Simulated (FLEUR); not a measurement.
Computed results, one entry a study.

```
! title: NiI2: parallel and opposed starts
! method: PBE with U = 6 eV on Ni d; all-electron FLAPW, Dirac cores, scalar-relativistic bands
! program: FLEUR MaX-R8.1
! settings of one run: kmax 3.6 1/bohr, gmax 10.8 1/bohr, muffin tin radii Ni: 2.57, I: 2.57 bohr, lmax Ni: [10, 8], I: [10, 8], hist occupations, smearing width 0.05 eV, mixer Anderson, mixing 0.05, max iterations 120, stop 0.0001 me/bohr³, collinear spin, 8×8×8 k-mesh, double counting FLL, mesh matched on, starting moments 2 0 0 μB
! cost: 3 runs, 20 min in all on 4 MPI ranks of Intel Xeon Platinum 8375C at 2.90GHz (Ice Lake), shared host (the runs of this entry)
! notes: The database entry behind the starting cell differs from later determinations by our own check (c about 0.7 % short). The run is spin-polarised, with a total moment of 2.00 μB a cell. This is the lowest of 3 finished starts, no proof of the ground state.
! lowest state found: ferromagnetic (initial ferro +)
! largest site spin moment: 1.58 μB
! next finished state: antiferromagnetic, 0.929 meV a seeded atom higher
! spinless run over the lowest (under a U no clean measure of the moments): 1633 meV a seeded atom
CELL_PARAMETERS angstrom
1.95150 1.12670 6.55667
-1.95150 1.12670 6.55667
0.00000 -2.25340 6.55667
ATOMIC_POSITIONS crystal
Ni 0.00000 0.00000 0.00000
I 0.25000 0.25000 0.25000
I 0.75000 0.75000 0.75000
```

[Logs and program files are shortened in this print: banners, set-up blocks, solver, clock and traceback lines can be left out without a mark of their own.]

[Logs are printed without paths, hosts, clocks, repeated set-up lines and the standing remarks that a program may print on its own settings, such as how far it seeks lower states.]

[Hosts, paths, dates, database ids (printed as entryN), source tags and the programs' standing remarks are cut or masked in the printed files.]

[Where a cell is said to come from a database of computed structures, the database is the Materials Project.]
